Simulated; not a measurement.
**Simulated XPS, UPS and emission spectra of CBrF3**

What would valence photoemission of CBrF3 look like, and what sets its shape?

Main program and level: unnamed code; DFT, PBE, plane-wave PAW, default files, scalar-relativistic, in the first sound run; inputs show where later runs differ.

Most raw output is cut from this account.

### Step 1. Starting point

Symmetry: P2_1/c, No. 14, monoclinic system. The conventional cell has a = 7.962 Å, b = 5.853 Å, c = 8.146 Å, α = 90.00°, β = 111.72°, γ = 90.00°. Br has 1 C at 1.91 Å nearest. Nearest to F lie 1 C at 1.33 Å. Nearest to F lie 1 C at 1.31 Å. C has 3 F at 1.31 to 1.33 Å and 1 Br at 1.91 Å nearest. Farther neighbours and most contacts between anions are not listed.

### Step 2. Self-consistent run, DOS and bands

First the ground state, then the DOS by atom and shell, which the cross sections turn into spectra. The DOS is taken on a denser mesh than the density.

File input.yaml:

```yaml
crystal:
  lattice:
    - [7.9616, 0.0, 0.0]
    - [0.0, 5.8533, 0.0]
    - [-3.0148630402, 0.0, 7.5675568613]
  atoms:
    - { symbol: Br, position: [0.6526, 0.6112, 0.2419] }
    - { symbol: Br, position: [0.3474, 0.1112, 0.2581] }
    - { symbol: Br, position: [0.3474, 0.3888, 0.7581] }
    - { symbol: Br, position: [0.6526, 0.8888, 0.7419] }
    - { symbol: F, position: [0.8255, 0.4452, 0.0408] }
    - { symbol: F, position: [0.1745, 0.9452, 0.4592] }
    - { symbol: F, position: [0.1745, 0.5548, 0.9592] }
    - { symbol: F, position: [0.8255, 0.0548, 0.5408] }
    - { symbol: F, position: [0.7244, 0.1859, 0.165] }
    - { symbol: F, position: [0.2756, 0.6859, 0.335] }
    - { symbol: F, position: [0.2756, 0.8141, 0.835] }
    - { symbol: F, position: [0.7244, 0.3141, 0.665] }
    - { symbol: F, position: [0.9601, 0.376, 0.3191] }
    - { symbol: F, position: [0.0399, 0.876, 0.1809] }
    - { symbol: F, position: [0.0399, 0.624, 0.6809] }
    - { symbol: F, position: [0.9601, 0.124, 0.8191] }
    - { symbol: C, position: [0.8023, 0.39, 0.1888] }
    - { symbol: C, position: [0.1977, 0.89, 0.3112] }
    - { symbol: C, position: [0.1977, 0.61, 0.8112] }
    - { symbol: C, position: [0.8023, 0.11, 0.6888] }
kpoints:
  mp_grid: { grid: [4, 4, 4] }
  band_path:
    path:
      - [0.0, 0.0, 0.0]
      - [0.0, 0.5, 0.0]
      - [0.0, 0.5, 0.5]
      - [0.0, 0.0, 0.5]
      - [0.0, 0.0, 0.0]
      - [-0.5, 0.0, 0.5]
      - [-0.5, 0.5, 0.5]
      - [0.0, 0.5, 0.0]
      - [-0.5, 0.5, 0.0]
      - [-0.5, 0.0, 0.0]
    npoints: 6
scf:
  occupations: { method: fermi_dirac, width: 0.02 }
  n_extra_bands: 40
hamiltonian:
  xc: pbe
  pseudopotentials: { kind: paw }
output:
  forces: true
  stress: true
  dos:
    projected:
      site_lists:
        Br1: [0, 1, 2, 3]
        F5: [4, 5, 6, 7]
        F9: [8, 9, 10, 11]
        F13: [12, 13, 14, 15]
        C17: [16, 17, 18, 19]
    de: 0.05
    e_range: [-30, 12]
    nscf_kmesh: { grid: [6, 6, 6] }
  fatbands: true
  write_density: true
  write_potential: true
  elf: true
  volumetric_format: npy
```

Command:

```console
$ dft run input.yaml --threads 2 --pin off --max-ram 6144MiB --backend cpu --events-out ev --progress --plain --runs-dir out
```

Run time: 3.6 min. Hardware: 2 threads of Arm Neoverse V1, shared host; peak memory 1.9 GiB.

Numbers from this step:

```yaml
free_energy: -21829.8645 eV
fermi_energy: 2.662 eV
symmetry_operations: 4
pressure: 4.407 GPa
gap_on_the_k_mesh: 5.190 eV
zero_of_energy: valence-band maximum
share_of_occupied_states_in_no_projected_shell: 0.0068 of the occupied states in the window
gap_on_the_path: 5.181 eV
least_direct_gap_on_the_path: 5.232 eV
valence_top_on_path: 0.0094 eV
```

Electronic bands along the path, in eV, zero at the valence-band maximum; v1 is the highest filled band, c1 the lowest empty one:

| point | v4 | v3 | v2 | v1 | c1 | c2 | c3 | c4 |
| --- | --- | --- | --- | --- | --- | --- | --- | --- |
| Γ | -0.20 | -0.12 | -0.06 | -0.06 | 5.19 | 5.50 | 5.72 | 5.85 |
| halfway | -0.34 | -0.22 | -0.05 | -0.02 | 5.29 | 5.58 | 5.81 | 5.86 |
| Z | -0.32 | -0.32 | -0.03 | -0.03 | 5.58 | 5.58 | 5.78 | 5.78 |
| halfway | -0.33 | -0.33 | -0.07 | -0.07 | 5.58 | 5.58 | 5.75 | 5.75 |
| D | -0.31 | -0.31 | -0.15 | -0.15 | 5.58 | 5.58 | 5.72 | 5.72 |
| halfway | -0.24 | -0.24 | -0.11 | -0.11 | 5.39 | 5.39 | 5.85 | 5.85 |
| B | -0.17 | -0.17 | -0.07 | -0.07 | 5.32 | 5.32 | 5.84 | 5.84 |
| halfway | -0.17 | -0.15 | -0.12 | -0.03 | 5.22 | 5.44 | 5.78 | 5.85 |
| Γ | -0.20 | -0.12 | -0.06 | -0.06 | 5.19 | 5.50 | 5.72 | 5.85 |
| halfway | -0.18 | -0.12 | -0.12 | -0.04 | 5.27 | 5.49 | 5.83 | 5.85 |
| A | -0.16 | -0.16 | -0.07 | -0.07 | 5.41 | 5.41 | 5.88 | 5.88 |
| halfway | -0.22 | -0.22 | -0.09 | -0.09 | 5.41 | 5.41 | 5.82 | 5.82 |
| E | -0.27 | -0.27 | -0.11 | -0.11 | 5.49 | 5.49 | 5.67 | 5.67 |
| halfway | -0.30 | -0.30 | -0.06 | -0.06 | 5.53 | 5.53 | 5.73 | 5.73 |
| Z | -0.32 | -0.32 | -0.03 | -0.03 | 5.58 | 5.58 | 5.78 | 5.78 |
| halfway | -0.32 | -0.32 | -0.01 | -0.01 | 5.55 | 5.55 | 5.74 | 5.74 |
| C2 | -0.32 | -0.32 | -0.01 | -0.01 | 5.52 | 5.52 | 5.69 | 5.69 |
| halfway | -0.38 | -0.21 | -0.08 | 0.00 | 5.32 | 5.58 | 5.76 | 5.84 |
| Y2 | -0.26 | -0.12 | -0.10 | -0.08 | 5.29 | 5.58 | 5.83 | 5.86 |

Of the projections kept (Br s, Br p, F s, F p, C s, C p, not projected), the largest for each band there; the rest of the weight can lie on other orbitals:

| point | v4 | v3 | v2 | v1 | c1 | c2 | c3 | c4 |
| --- | --- | --- | --- | --- | --- | --- | --- | --- |
| Γ | Br p 0.92 | Br p 0.94 | Br p 0.96 | Br p 0.93 | Br p 0.41 | Br p 0.40 | Br p 0.32 | Br p 0.38 |
| Z | Br p 0.91 | Br p 0.91 | Br p 0.95 | Br p 0.95 | Br p 0.40 | Br p 0.40 | Br p 0.39 | Br p 0.39 |
| D | Br p 0.93 | Br p 0.93 | Br p 0.94 | Br p 0.94 | Br p 0.39 | Br p 0.39 | Br p 0.40 | Br p 0.40 |
| B | Br p 0.91 | Br p 0.91 | Br p 0.95 | Br p 0.95 | Br p 0.40 | Br p 0.40 | Br p 0.37 | Br p 0.37 |
| Γ | Br p 0.92 | Br p 0.94 | Br p 0.96 | Br p 0.93 | Br p 0.41 | Br p 0.40 | Br p 0.32 | Br p 0.38 |
| A | Br p 0.92 | Br p 0.92 | Br p 0.96 | Br p 0.96 | Br p 0.40 | Br p 0.40 | Br p 0.39 | Br p 0.39 |

The DOS has structure finer than the step of the table below, so its rows give means over 2 eV, whole bins alone (the curve runs from -27.4 to 13.7 eV). Peaks (eV: height): total -26.8: 63.2, -14.1: 66.1, -8.1: 75.6, -3.6: 64.2; F 2p -8.1: 53.1, -4.7: 38.6, -3.6: 61.7, -2.9: 43.5; Br 4p -2.4: 13.8, -0.5: 30.8, -0.1: 31.4, 5.8: 9.33; C 2p -14.1: 10.2, -8.1: 13.1, -7.2: 9.94, 9.4: 9.09; F 2s -26.8: 42.7, -24.5: 35.6, -24.3: 35.2, -10.4: 11.2.

The DOS by E, zero at the valence-band maximum; means over each step; values in states/eV/cell:

| E (eV) | total | F 2p | Br 4p | C 2p | F 2s | Br 4s | C 2s |
| --- | --- | --- | --- | --- | --- | --- | --- |
| -26 | 4.00 | 0.275 | 0.0248 | 0.118 | 2.70 | 0.00813 | 0.852 |
| -24 | 8.00 | 0.137 | 0.00162 | 1.31 | 6.52 | 5.2e-5 | 0.00151 |
| -22 | 0 | 0 | 0 | 0 | 0 | 0 | 0 |
| -20 | 0 | 0 | 0 | 0 | 0 | 0 | 0 |
| -18 | 0 | 0 | 0 | 0 | 0 | 0 | 0 |
| -16 | 0 | 0 | 0 | 0 | 0 | 0 | 0 |
| -14 | 4.00 | 0.171 | 0.0583 | 0.619 | 0.133 | 2.70 | 0.299 |
| -12 | 0 | 0 | 0 | 0 | 0 | 0 | 0 |
| -10 | 4.00 | 2.17 | 0.0525 | 0.0592 | 0.813 | 0.394 | 0.445 |
| -8 | 11.7 | 7.34 | 0.564 | 2.17 | 0.809 | 0.557 | 0.0711 |
| -6 | 0.295 | 0.136 | 0.0417 | 0.0635 | 0.00147 | 0.0435 | 0.00529 |
| -4 | 16.5 | 16.0 | 0.379 | 0.0563 | 0.00964 | 0.00610 | 0.00531 |
| -2 | 7.46 | 5.51 | 1.58 | 0.175 | 0.00410 | 0.0496 | 0.0893 |
| 0 | 8.00 | 0.488 | 7.39 | 0.0729 | 0.0141 | 0.00818 | 0.00555 |
| 2 | 0 | 0 | 0 | 0 | 0 | 0 | 0 |
| 4 | 0 | 0 | 0 | 0 | 0 | 0 | 0 |
| 6 | 4.00 | 0.298 | 1.57 | 0.774 | 0.00527 | 0.189 | 0.673 |
| 8 | 4.46 | 0.468 | 0.0645 | 1.37 | 0.186 | 0.00553 | 0.164 |
| 10 | 10.8 | 1.33 | 0.158 | 3.05 | 0.404 | 0.0111 | 0.382 |
| 12 | 12.7 | 1.04 | 0.0541 | 1.10 | 0.238 | 0.0151 | 0.761 |

Sums over each group's atoms; a table of it gives point samples, which can step over narrow peaks. Table of DOS of the group by E, zero at the valence-band maximum; 7 of 10 lines; values in states/eV:

| E (eV) | F9: F 2p | F5: F 2p | F13: F 2p | Br1: Br 4p | C17: C 2p | Br1: Br 4s | C17: C 2s |
| --- | --- | --- | --- | --- | --- | --- | --- |
| -26 | 0 | 0 | 0 | 0 | 0 | 0 | 0 |
| -24 | 0.0768 | 0.0624 | 0.00858 | 0.00176 | 1.38 | 0 | 1.2e-4 |
| -22 | 0 | 0 | 0 | 0 | 0 | 0 | 0 |
| -20 | 0 | 0 | 0 | 0 | 0 | 0 | 0 |
| -18 | 0 | 0 | 0 | 0 | 0 | 0 | 0 |
| -16 | 0 | 0 | 0 | 0 | 0 | 0 | 0 |
| -14 | 0.266 | 0.265 | 0.282 | 0.277 | 2.94 | 12.8 | 1.42 |
| -12 | 0 | 0 | 0 | 0 | 0 | 0 | 0 |
| -10 | 0 | 0 | 0 | 0 | 0 | 0 | 0 |
| -8 | 7.22 | 6.60 | 5.36 | 0.125 | 4.72 | 0.0111 | 0.00489 |
| -6 | 0 | 0 | 0 | 0 | 0 | 0 | 0 |
| -4 | 1.50 | 1.97 | 3.47 | 0.421 | 0.0669 | 0.00493 | 0.00273 |
| -2 | 0 | 0 | 0 | 0 | 0 | 0 | 0 |
| 0 | 0.197 | 0.129 | 0.233 | 11.3 | 0.0834 | 0.00517 | 0.00362 |
| 2 | 0 | 0 | 0 | 0 | 0 | 0 | 0 |
| 4 | 0 | 0 | 0 | 0 | 0 | 0 | 0 |
| 6 | 0.158 | 0.151 | 0.150 | 2.21 | 1.11 | 0.305 | 1.13 |
| 8 | 0.0883 | 0.0586 | 0.0545 | 0.0336 | 0.563 | 0.00320 | 0.182 |
| 10 | 0.311 | 0.279 | 0.243 | 0.100 | 1.77 | 0.00762 | 0.275 |
| 12 | 0.409 | 0.423 | 0.482 | 0.0474 | 1.11 | 0.0144 | 1.03 |

This run's widths, added to any smearing of the DOS itself: Gaussian 0.15 eV, Lorentzian 0.2 eV plus 0.03 an eV of depth. The intensity by binding energy, zero at the valence-band maximum; values in % of the maximum within 13 eV:

| binding energy (eV) | 21.2 eV | 100 eV | 600 eV | 1486.7 eV | 9251.7 eV |
| --- | --- | --- | --- | --- | --- |
| 0 | 59.2 | 6.64 | 59.2 | 59.5 | 59.5 |
| 2 | 15.6 | 10.5 | 14.6 | 9.72 | 8.79 |
| 4 | 39.4 | 45.2 | 34.2 | 11.6 | 4.46 |
| 6 | 4.42 | 4.41 | 4.42 | 2.26 | 2.66 |
| 8 | 53.5 | 55.4 | 58.0 | 25.9 | 16.6 |
| 10 | 8.14 | 11.5 | 19.4 | 11.8 | 14.5 |
| 12 | - | 1.43 | 2.95 | 2.25 | 4.34 |
| 14 | - | 7.75 | 39.0 | 43.4 | 123 |
| 16 | - | 0.515 | 1.81 | 1.67 | 3.85 |
| 18 | - | 0.361 | 1.23 | 0.914 | 1.34 |
| 20 | - | 0.483 | 1.87 | 1.28 | 1.26 |
| 22 | - | 1.25 | 5.38 | 3.57 | 2.89 |
| 24 | - | 18.8 | 85.1 | 56.2 | 43.0 |
| 26 | - | 5.62 | 23.3 | 15.2 | 11.6 |

Maxima picked by a test of local sharpness, so broad peaks and shoulders can be missing; peaks within 0.45 eV of a curve's cut are left out. Valence peaks, by row, the first 40 of 51 rows:

| photon energy (eV) | binding energy (eV) | height (% of the maximum within 13 eV) | main shell | its share (%) |
| --- | --- | --- | --- | --- |
| 21.2 | 10.38 | 19.49 | F 2p | 87.28 |
| 21.2 | 8.13 | 64.72 | F 2p | 74.03 |
| 21.2 | 7.13 | 39.45 | F 2p | 50.45 |
| 21.2 | 4.58 | 67.5 | F 2p | 97.71 |
| 21.2 | 3.63 | 87.08 | F 2p | 92.8 |
| 21.2 | 2.88 | 58.24 | F 2p | 93.02 |
| 21.2 | 2.38 | 63.81 | F 2p | 48.75 |
| 21.2 | 0.3802 | 100 | Br 4p | 94.15 |
| 100 | 26.78 | 13.4 | F 2s | 73.77 |
| 100 | 24.33 | 25.15 | F 2s | 91.19 |
| 100 | 14.08 | 8.15 | Br 4s | 45.18 |
| 100 | 10.38 | 28.6 | F 2p | 73.21 |
| 100 | 8.13 | 67.28 | F 2p | 87.62 |
| 100 | 7.13 | 28.89 | F 2p | 84.77 |
| 100 | 4.58 | 81.39 | F 2p | 99.69 |
| 100 | 3.63 | 100 | F 2p | 99.41 |
| 100 | 2.88 | 67.06 | F 2p | 99.39 |
| 100 | 2.38 | 41.28 | F 2p | 92.71 |
| 100 | 0.4302 | 12.09 | F 2p | 50.95 |
| 600 | 26.78 | 53.75 | F 2s | 90.25 |
| 600 | 24.33 | 113.8 | F 2s | 98.88 |
| 600 | 14.08 | 41.16 | Br 4s | 80.13 |
| 600 | 10.38 | 49.56 | F 2s | 49.84 |
| 600 | 8.13 | 70.15 | F 2p | 58.24 |
| 600 | 7.13 | 39.22 | F 2p | 43.28 |
| 600 | 4.58 | 58.19 | F 2p | 96.64 |
| 600 | 3.63 | 75.11 | F 2p | 91.73 |
| 600 | 2.88 | 50.41 | F 2p | 91.63 |
| 600 | 2.38 | 59.13 | Br 4p | 50.39 |
| 600 | 0.3802 | 100 | Br 4p | 94.86 |
| 1487 | 26.78 | 34.85 | F 2s | 92.41 |
| 1487 | 24.33 | 75.11 | F 2s | 99.43 |
| 1487 | 14.08 | 45.77 | Br 4s | 89.57 |
| 1487 | 10.38 | 30.39 | F 2s | 53.97 |
| 1487 | 8.13 | 30.97 | F 2s | 56.93 |
| 1487 | 7.13 | 28 | Br 4s | 45.59 |
| 1487 | 4.58 | 17.29 | F 2p | 89.24 |
| 1487 | 3.63 | 25.15 | F 2p | 75.16 |
| 1487 | 2.88 | 16.9 | F 2p | 74.96 |
| 1487 | 2.38 | 40.39 | Br 4p | 76.31 |

The intensity has structure finer than the step of the table below, so its rows give means over 1 eV, whole bins alone (the curve runs from -27.4 to 1.44 eV). Peaks (eV: height): Br K-beta valence -0.4: 100.0; Br K-beta valence, E along x -0.5: 79.6; Br K-beta valence, E along y -0.4: 85.7; Br K-beta valence, E along z -0.4: 135; Br L3-N1 -14.1: 99.9, -7.2: 27.1.

Shapes are the site's partial DOS without matrix elements, which overweights lines from ligand s bands. The intensity by emission energy less the core level's binding energy, zero at the valence-band maximum; means over each step; 7 of 13 lines; values in % of the unpolarised maximum:

| emission energy less the core level's binding energy (eV) | Br K-beta valence | Br K-beta valence, E along x | Br K-beta valence, E along y | Br K-beta valence, E along z | Br L3-N1 | F K | F K, E along x |
| --- | --- | --- | --- | --- | --- | --- | --- |
| -26 | 0.570 | 0.658 | 0.637 | 0.414 | 0.618 | 0.686 | 0.576 |
| -25 | 0.526 | 0.573 | 0.565 | 0.441 | 0.612 | 0.523 | 0.474 |
| -24 | 0.516 | 0.539 | 0.538 | 0.470 | 0.693 | 0.674 | 0.550 |
| -23 | 0.529 | 0.543 | 0.544 | 0.501 | 0.830 | 0.209 | 0.175 |
| -22 | 0.564 | 0.575 | 0.575 | 0.541 | 1.03 | 0.127 | 0.114 |
| -21 | 0.616 | 0.628 | 0.628 | 0.591 | 1.33 | 0.113 | 0.105 |
| -20 | 0.685 | 0.702 | 0.701 | 0.653 | 1.78 | 0.116 | 0.110 |
| -19 | 0.776 | 0.801 | 0.799 | 0.727 | 2.53 | 0.129 | 0.124 |
| -18 | 0.895 | 0.937 | 0.932 | 0.817 | 3.90 | 0.151 | 0.146 |
| -17 | 1.06 | 1.13 | 1.13 | 0.928 | 6.79 | 0.187 | 0.182 |
| -16 | 1.32 | 1.45 | 1.44 | 1.07 | 14.6 | 0.253 | 0.251 |
| -15 | 1.73 | 1.98 | 1.95 | 1.26 | 44.5 | 0.497 | 0.534 |
| -14 | 2.14 | 2.50 | 2.45 | 1.48 | 88.8 | 1.36 | 1.57 |
| -13 | 2.31 | 2.65 | 2.58 | 1.70 | 38.8 | 0.753 | 0.735 |
| -12 | 2.66 | 3.03 | 2.93 | 2.02 | 15.9 | 1.23 | 1.09 |
| -11 | 3.43 | 3.99 | 3.82 | 2.48 | 16.3 | 7.31 | 5.99 |
| -10 | 4.48 | 5.28 | 5.04 | 3.13 | 16.5 | 12.0 | 9.89 |
| -9 | 6.20 | 7.43 | 7.09 | 4.09 | 8.92 | 9.61 | 9.10 |
| -8 | 9.54 | 11.9 | 11.2 | 5.47 | 13.7 | 39.4 | 35.1 |
| -7 | 12.4 | 15.5 | 14.6 | 7.07 | 23.3 | 17.2 | 19.8 |
| -6 | 12.6 | 14.6 | 14.0 | 9.31 | 8.69 | 5.56 | 5.67 |
| -5 | 15.6 | 16.6 | 16.2 | 13.9 | 3.55 | 41.9 | 40.2 |
| -4 | 23.9 | 25.4 | 24.8 | 21.6 | 2.36 | 74.0 | 81.0 |
| -3 | 38.4 | 41.7 | 40.7 | 32.7 | 2.59 | 56.0 | 53.3 |
| -2 | 56.7 | 56.2 | 56.4 | 57.4 | 2.69 | 18.1 | 23.2 |
| -1 | 84.7 | 70.9 | 75.0 | 108 | 1.36 | 3.53 | 4.19 |
| 0 | 90.8 | 71.5 | 77.2 | 124 | 1.01 | 3.72 | 4.71 |

Sums over each group's atoms; left-over states aren't shared out by site. Site centres, by row:

| group | element | shell | occupied states | centre of occupied part (eV) | centre up to the window's top (eV) |
| --- | --- | --- | --- | --- | --- |
| Br1 | Br | 4s | 7.532 | -12.4 | -11.35 |
| Br1 | Br | 4p | 20.19 | -1.388 | -0.1925 |
| F5 | F | 2s | 7.338 | -22.47 | -20.1 |
| F5 | F | 2p | 21.48 | -5.386 | -3.962 |
| F9 | F | 2s | 7.342 | -22.44 | -20.06 |
| F9 | F | 2p | 21.49 | -5.351 | -3.916 |
| F13 | F | 2s | 7.314 | -22.63 | -20.17 |
| F13 | F | 2p | 21.46 | -5.566 | -4.112 |
| C17 | C | 2s | 3.547 | -18.3 | -3.485 |
| C17 | C | 2p | 9.276 | -13.41 | -0.04172 |

Table of broadened DOS, unweighted empty DOS by E, zero at the valence-band maximum; read off at these points:

| E (eV) | broadened DOS, unweighted empty DOS (states/eV/cell) |
| --- | --- |
| 4.00 | 0 |
| 4.50 | 0.00344 |
| 5.00 | 1.30 |
| 5.50 | 9.20 |
| 5.64 | 10.2 |
| 6.00 | 5.33 |
| 6.50 | 0.0625 |
| 7.00 | 0.130 |
| 7.50 | 1.07 |
| 8.00 | 3.47 |
| 8.50 | 8.32 |
| 9.00 | 11.4 |
| 9.34 | 14.7 |
| 9.50 | 14.1 |
| 10.00 | 8.31 |
| 10.50 | 9.18 |
| 11.00 | 11.2 |
| 11.50 | 12.7 |
| 12.00 | 12.3 |
| 12.50 | 13.2 |
| 12.64 | 13.6 |
| 13.00 | 12.8 |

Electrostatic potential energy in the ac plane at fractional y = 0.110, with atoms of Br and F and C within 0.2 Å of it. With pseudopotentials it is smooth inside the atoms' cores, unlike the true potential.

Values in eV, 12 rows by 16 columns, each cell a mean:
```
  5   7   7   8   8   8   7   7   7   7   7   7   7   7   7   5
-25   4   7   7   7   7   7   7   7   7   6   6   5   4  -8 -32
-11   6   7   7   7   7   6   7   7   6   4   2  -8 -19 -35 -38
  6   7   7   7   7   7   6   7   6   5   2  -9 -48 -52 -16   0
  7   7   7   7   7   7   7   7   7   5   2  -8 -32 -33 -10   5
  7   7   7   7   7   7   7   7   7   6   5   3 -24 -36  -9   7
  7   7   6   6   6   5   5   6   7   7   7   6  -1  -1   6   7
  7   6   5   4  -1 -17 -25  -8   4   7   7   7   7   7   7   7
  7   6   4   0 -34 -52 -53 -22   4   7   7   6   5   6   7   7
  7   6   5  -3 -39 -48 -31  -2   6   7   3 -19 -16   4   7   7
  7   7   6   4  -1  -1   4   6   7   7   0 -15  -2   6   7   7
  7   7   7   7   7   7   7   7   7   7   7   7   7   7   7   7
```
Columns run along a (8.0 Å; values clipped at the 3rd and 97th percentile), rows up along c (8.1 Å). Atoms in or near the plane, at fractional coordinates: Br at (0.35, 0.26), F at (0.96, 0.82), C at (0.80, 0.69).

ELF in the ac plane at fractional y = 0.110, with atoms of Br and F and C within 0.2 Å of it. It is the smooth field of the valence electrons, not physical close to the nuclei.

Ten even steps from '_' (0.00) to '@' (0.92), each cell a mean:
```
==::____________________________________..--
##**::________________________....____..**%%
%%##==__________....______::====::____==%%%%
%%%%--________..::..____::++++==::..::**##**
%%##::______..::::..__..==**++==--====######
**--______..::--..____::++++====**++==######
..________..::..______--==--::==**....==::..
______________________::::..::====--++++::__
______________________....__..::==########==
________....__________________..++####%%%%==
____..==++--..________________--##%%%%%%**::
____--****--____--++++--______==%%%%%%**::__
__..--++--....==##@@@@##--____::++++--..____
____....__..==%%@@@@@@@@++__________________
________..++##****%%@@@@++__________________
______..==##++____++@@%%--____--++++--______
______..**%%--__..##@@**..__--##%%%%**..____
______::##@@##++##@@%%::__::**%%%%@@##::____
______::##@@@@@@@@%%++____==##%%%%%%++..____
______--##@@@@@@%%++..__..++##%%%%**::______
______..++####**--..____..--****++::________
________..::::..__________......____________
```
Columns run along a (8.0 Å), rows up along c (8.1 Å). Atoms in or near the plane, at fractional coordinates: Br at (0.35, 0.26), F at (0.96, 0.82), C at (0.80, 0.69).

(Continued in part 2 of 3.)

[Logs are printed without paths, hosts, clocks, repeated set-up lines and the standing remarks that a program may print on its own settings, such as how far it seeks lower states.]

[Hosts, paths, dates, database ids (printed as entryN), source tags and the programs' standing remarks are cut or masked in the printed files.]

[Maps of the electrostatic potential energy from the program leave out the sawtooth potential of an applied field or a dipole correction, so their vacuum need not be flat; work functions include it.]

[Peak lists hold at most the 14 tallest peaks of each spectrum; further lines can be left out.]
